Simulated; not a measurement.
## NbC (Niobocarbide, Fm-3m): energy less the reference against strain, fitted and tested on a withheld row

System: NbC (Niobocarbide, Fm-3m), 1 C and 1 Nb in the cell. From the study “NbC (Niobocarbide, Fm-3m) under uniaxial strain along [001]”.

Method: DFT LDA, scalar-relativistic, plane waves, PAW; PAW set soft_1. Settings shared by all rows: cutoff 420 eV. The runs are without spin polarisation, although the cell has an odd electron count. The PAW files were made for PBE; the program adapts parts of them to the functional of the run, but their partial waves stay those of PBE, an approximation that was not tested in this session. Only the zone centre was solved, so an instability at another wavevector cannot show here.

Stress is positive in compression; energies are extrapolated to zero smearing, and E0 is that at rest; the edges not held and the atoms are relaxed in each cell; all runs use 16×16×16 k points and Methfessel-Paxton smearing of 0.2 eV.

Computed values, one withheld:

```
strain (%)  energy less the reference (meV/atom)
        -4                                 44.79
        -3                                 24.30
        -2                                 10.38
        -1                                  2.49
         0                                  0.00
         1                                  2.32
         2                                  9.03
         3                                     ?
         4                                 33.58
```

**Question.** Choose a law, fit it, and give the withheld energy less the reference (strain = 3 %).

**Law.** Counted from rest, the energy starts with the square of the strain, and a cubic term holds the first anharmonic part. In symbols, E = c2 x² + c3 x³, x in %, with energy less the reference in meV/atom.

**Fit.** Least squares on 7 rows gives c2 = 2.4463 and c3 = -0.087288.

```
strain (%)  computed     fit  computed − fit
        -4     44.79  44.727           0.063
        -3     24.30  24.373          -0.073
        -2     10.38  10.484          -0.104
        -1      2.49   2.534          -0.044
         1      2.32   2.359          -0.039
         2      9.03   9.087          -0.057
         4     33.58  33.554           0.026
```

The cubic term is negative, so stretching costs less than compression of the same size.

**Prediction.** At strain = 3 % the law predicts 19.660 meV/atom. The computed value is 19.64 meV/atom, 0.020 below the prediction. The row lies between fitted rows, so this is an interpolation. The miss is smaller than the rms residual of the fit, 0.063.

Wall times in the study that this comes from, which may hold more runs than are used here (LDA, NbC, 2 atoms, cutoff 420 eV), all on 4 threads of Arm Neoverse V1, shared host:

| run | k-mesh | runs | wall time |
| --- | --- | --- | --- |
| cell relaxation | 8×8×8 | 1 | 1.3 s |
| cell relaxation | 16×16×16 | 10 | 2.9 to 7.6 s each |
| DFPT phonons | 16×16×16 | 9 | 9 to 23 s each |

[Logs are printed without paths, hosts, clocks, repeated set-up lines and the standing remarks that a program may print on its own settings, such as how far it seeks lower states.]

[Hosts, paths, dates, database ids (printed as entryN), source tags and the programs' standing remarks are cut or masked in the printed files.]
